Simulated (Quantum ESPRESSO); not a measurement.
**Tuning a hybrid functional on InP**

How does the gap of InP depend on the share of exact exchange in a hybrid functional?

Method: DFT PBE, scalar-relativistic, plane waves, PseudoDojo norm-conserving pseudopotentials, table sr-pbe-0.4.1-standard, in the first sound run; inputs show where later runs differ, in Quantum ESPRESSO 7.5.

This is a report of a sequence of runs, with most program output left out.

The database entry behind the starting cell differs from later determinations by our own check (0.1 to 0.3 % short, probably kX units), so it need not match the best structure at ambient conditions.

### 1. Set-up

Symmetry: F-43m, No. 216, cubic system. The conventional cell has a = 5.861 Å, b = 5.861 Å, c = 5.861 Å, α = 90.00°, β = 90.00°, γ = 90.00°. In has 4 P at 2.54 Å nearest. Nearest to P lie 4 In at 2.54 Å. Farther neighbours are not listed.

As a file:

```cif
data_structure
_symmetry_space_group_name_H-M 'F-43m'
_symmetry_Int_Tables_number 216
_cell_length_a 5.8610
_cell_length_b 5.8610
_cell_length_c 5.8610
_cell_angle_alpha 90.000
_cell_angle_beta 90.000
_cell_angle_gamma 90.000
_cell_volume 201.33
loop_
_atom_site_label
_atom_site_type_symbol
_atom_site_symmetry_multiplicity
_atom_site_Wyckoff_symbol
_atom_site_fract_x
_atom_site_fract_y
_atom_site_fract_z
_atom_site_occupancy
In1 In 4 a 0.00000 0.00000 0.00000 1
P1 P 4 c 0.25000 0.25000 0.25000 1
```

### 2. Ground state

The semilocal ground state, on a finer mesh, as the point of departure.

File scf.in:

```
&CONTROL
  calculation = 'scf'
  prefix      = 'x'
  outdir      = './tmp'
  pseudo_dir  = './pseudo'
  tprnfor     = .true.
  tstress     = .true.
/
&SYSTEM
  ibrav       = 0
  nat         = 2
  ntyp        = 2
  ecutwfc     = 70.0
  occupations = 'fixed'
  nbnd        = 11
/
&ELECTRONS
  conv_thr         = 1.0d-12
  mixing_beta      = 0.7
  electron_maxstep = 100
/
ATOMIC_SPECIES
 In    114.8180  In.upf
 P      30.9738  P.upf
CELL_PARAMETERS angstrom
     0.000000000    2.930500000    2.930500000
     2.930500000    0.000000000    2.930500000
     2.930500000    2.930500000    0.000000000
ATOMIC_POSITIONS crystal
 In     0.000000000   0.000000000   0.000000000
 P      0.750000000   0.750000000   0.750000000
K_POINTS automatic
 8 8 8 0 0 0
```

Launch:

```bash
> OMP_NUM_THREADS=1 mpirun -n 4 pw.x -nk 4 -in scf.in > scf.out
```

Elapsed: 8 s, on 4 MPI ranks of Arm Neoverse V2, shared host; peak memory 0.08 GiB; 32 s of CPU time.

Numbers from this step:

| Item | Value |
| --- | --- |
| free energy | -1997.1452 eV |
| energy per atom | -998.5726 eV |
| volume per atom | 25.17 Å³ |
| pressure | 3.403 GPa |
| gap on the ground-state mesh | 0.7113 eV |

At this level the gap is 0.71 eV on the k-mesh of the self-consistent run, which can miss the band edges.

### 3. Hybrid run, α = 0.01

A share α of the semilocal exchange (in the screened form, of its short-range part) is replaced by exact exchange; cell, mesh and files are the same in all hybrid runs, which are listed by α.

This step: DFT PBE0-type hybrid, scalar-relativistic, plane waves, PseudoDojo norm-conserving pseudopotentials, table sr-pbe-0.4.1-standard (Quantum ESPRESSO 7.5).

File scf.in:

```
&CONTROL
  calculation = 'scf'
  prefix      = 'x'
  outdir      = './tmp'
  pseudo_dir  = './pseudo'
  tprnfor     = .false.
  tstress     = .false.
/
&SYSTEM
  ibrav        = 0
  nat          = 2
  ntyp         = 2
  ecutwfc      = 70.0
  input_dft    = 'pbe0'
  occupations  = 'fixed'
  nbnd         = 11
  nqx1         = 4
  nqx2         = 4
  nqx3         = 4
  ecutfock     = 105
  exx_fraction = 0.01
/
&ELECTRONS
  conv_thr         = 1.0d-08
  mixing_beta      = 0.7
  electron_maxstep = 100
/
ATOMIC_SPECIES
 In    114.8180  In.upf
 P      30.9738  P.upf
CELL_PARAMETERS angstrom
     0.000000000    2.930500000    2.930500000
     2.930500000    0.000000000    2.930500000
     2.930500000    2.930500000    0.000000000
ATOMIC_POSITIONS crystal
 In     0.000000000   0.000000000   0.000000000
 P      0.750000000   0.750000000   0.750000000
K_POINTS automatic
 4 4 4 0 0 0
```

It took 16 s on 4 MPI ranks; peak memory 0.24 GiB; 65 s of CPU time.

This step gave:

- free energy: -1993.3329 eV
- energy per atom: -996.6664 eV
- gap on the mesh of this run: 0.7488 eV

At α = 0.01 the gap is 0.749 eV.

### 4. Hybrid run, α = 0.05

The geometry of step 3 again, with the exact exchange changed.

scf.in, as its differences from that of step 3:

```diff
@@ -20,3 +20,3 @@
   ecutfock     = 105
-  exx_fraction = 0.01
+  exx_fraction = 0.05
 /
```

Run time: 22 s. Hardware: 4 MPI ranks; peak memory 0.24 GiB; 86 s of CPU time.

At α = 0.05 the gap is 0.954 eV, +206 meV from α = 0.01.

### 5. Hybrid run, α = 0.1

The geometry of step 4 again, with the exact exchange changed.

scf.in, as its differences from that of step 4:

```diff
@@ -20,3 +20,3 @@
   ecutfock     = 105
-  exx_fraction = 0.05
+  exx_fraction = 0.1
 /
```

Run time: 27 s. Hardware: 4 MPI ranks; peak memory 0.24 GiB.

At α = 0.1 the gap is 1.216 eV, +262 meV from α = 0.05.

### 6. Hybrid run, α = 0.15

The geometry of step 5 again, with the exact exchange changed.

scf.in, as its differences from that of step 5:

```diff
@@ -20,3 +20,3 @@
   ecutfock     = 105
-  exx_fraction = 0.1
+  exx_fraction = 0.15
 /
```

Elapsed: 36 s, on 4 MPI ranks; peak memory 0.24 GiB; 2.4 min of CPU time.

At α = 0.15 the gap is 1.483 eV, +266 meV from α = 0.1.

### 7. Hybrid run, α = 0.2

Against step 6, at the same geometry, the exact exchange changes.

scf.in, as its differences from that of step 6:

```diff
@@ -20,3 +20,3 @@
   ecutfock     = 105
-  exx_fraction = 0.15
+  exx_fraction = 0.2
 /
```

The job ended after 36 s (4 MPI ranks; peak memory 0.24 GiB; 2.4 min of CPU time).

At α = 0.2 the gap is 1.754 eV, +271 meV from α = 0.15.

### 8. Hybrid run, α = 0.25

The geometry of step 7 again, with the exact exchange changed.

scf.in, as its differences from that of step 7:

```diff
@@ -20,3 +20,3 @@
   ecutfock     = 105
-  exx_fraction = 0.2
+  exx_fraction = 0.25
 /
```

Wall time 28 s (4 MPI ranks); peak memory 0.24 GiB.

At α = 0.25 the gap is 2.029 eV, +275 meV from α = 0.2.

### 9. Hybrid run, α = 0.3

Against step 8, at the same geometry, the exact exchange changes.

scf.in, as its differences from that of step 8:

```diff
@@ -20,3 +20,3 @@
   ecutfock     = 105
-  exx_fraction = 0.25
+  exx_fraction = 0.3
 /
```

The job ended after 50 s (4 MPI ranks; peak memory 0.24 GiB).

At α = 0.3 the gap is 2.309 eV, +280 meV from α = 0.25.

### 10. Hybrid run, α = 0.35

Against step 9, at the same geometry, the exact exchange changes.

scf.in, as its differences from that of step 9:

```diff
@@ -20,3 +20,3 @@
   ecutfock     = 105
-  exx_fraction = 0.3
+  exx_fraction = 0.35
 /
```

Run time: 55 s. Hardware: 4 MPI ranks; peak memory 0.24 GiB.

At α = 0.35 the gap is 2.593 eV, +284 meV from α = 0.3.

### 11. Hybrid run, α = 0.4

The geometry of step 10 again, with the exact exchange changed.

scf.in, as its differences from that of step 10:

```diff
@@ -20,3 +20,3 @@
   ecutfock     = 105
-  exx_fraction = 0.35
+  exx_fraction = 0.4
 /
```

Wall time 62 s (4 MPI ranks); peak memory 0.24 GiB.

At α = 0.4 the gap is 2.881 eV, +288 meV from α = 0.35.

### 12. Hybrid run, α = 0.45

The geometry of step 11 again, with the exact exchange changed.

scf.in, as its differences from that of step 11:

```diff
@@ -20,3 +20,3 @@
   ecutfock     = 105
-  exx_fraction = 0.4
+  exx_fraction = 0.45
 /
```

The job ended after 65 s (4 MPI ranks; peak memory 0.24 GiB).

At α = 0.45 the gap is 3.173 eV, +291 meV from α = 0.4.

### 13. Results

```yaml
alpha_0p01: gap 0.749 eV
alpha_0p05: gap 0.954 eV
alpha_0p1: gap 1.216 eV
alpha_0p15: gap 1.483 eV
alpha_0p2: gap 1.754 eV
alpha_0p25: gap 2.029 eV
alpha_0p3: gap 2.309 eV
alpha_0p35: gap 2.593 eV
alpha_0p4: gap 2.881 eV
alpha_0p45: gap 3.173 eV
```

In words: The gap grows almost linearly with the share α of exact exchange: E_g = 0.67 eV + 5.51 eV · α, with a largest miss of 25 meV. The exchange is unscreened, so its long-range part is mixed in too and converges slowly with the mesh. The gap is read on the 4×4×4 mesh, with exchange summed on 4×4×4 points; an extremum off the mesh would lower it, and a coarse exchange sum shifts gap and slope. Total energies of these runs are not comparable with the semilocal one. The pseudopotentials and their core corrections were made with PBE. Spin–orbit coupling is left out.

[Launcher and loader lines and one remark on files are left out of these logs.]

[Logs are printed without paths, hosts, clocks, repeated set-up lines and the standing remarks that a program may print on its own settings, such as how far it seeks lower states.]

[Hosts, paths, dates, database ids (printed as entryN), source tags and the programs' standing remarks are cut or masked in the printed files.]
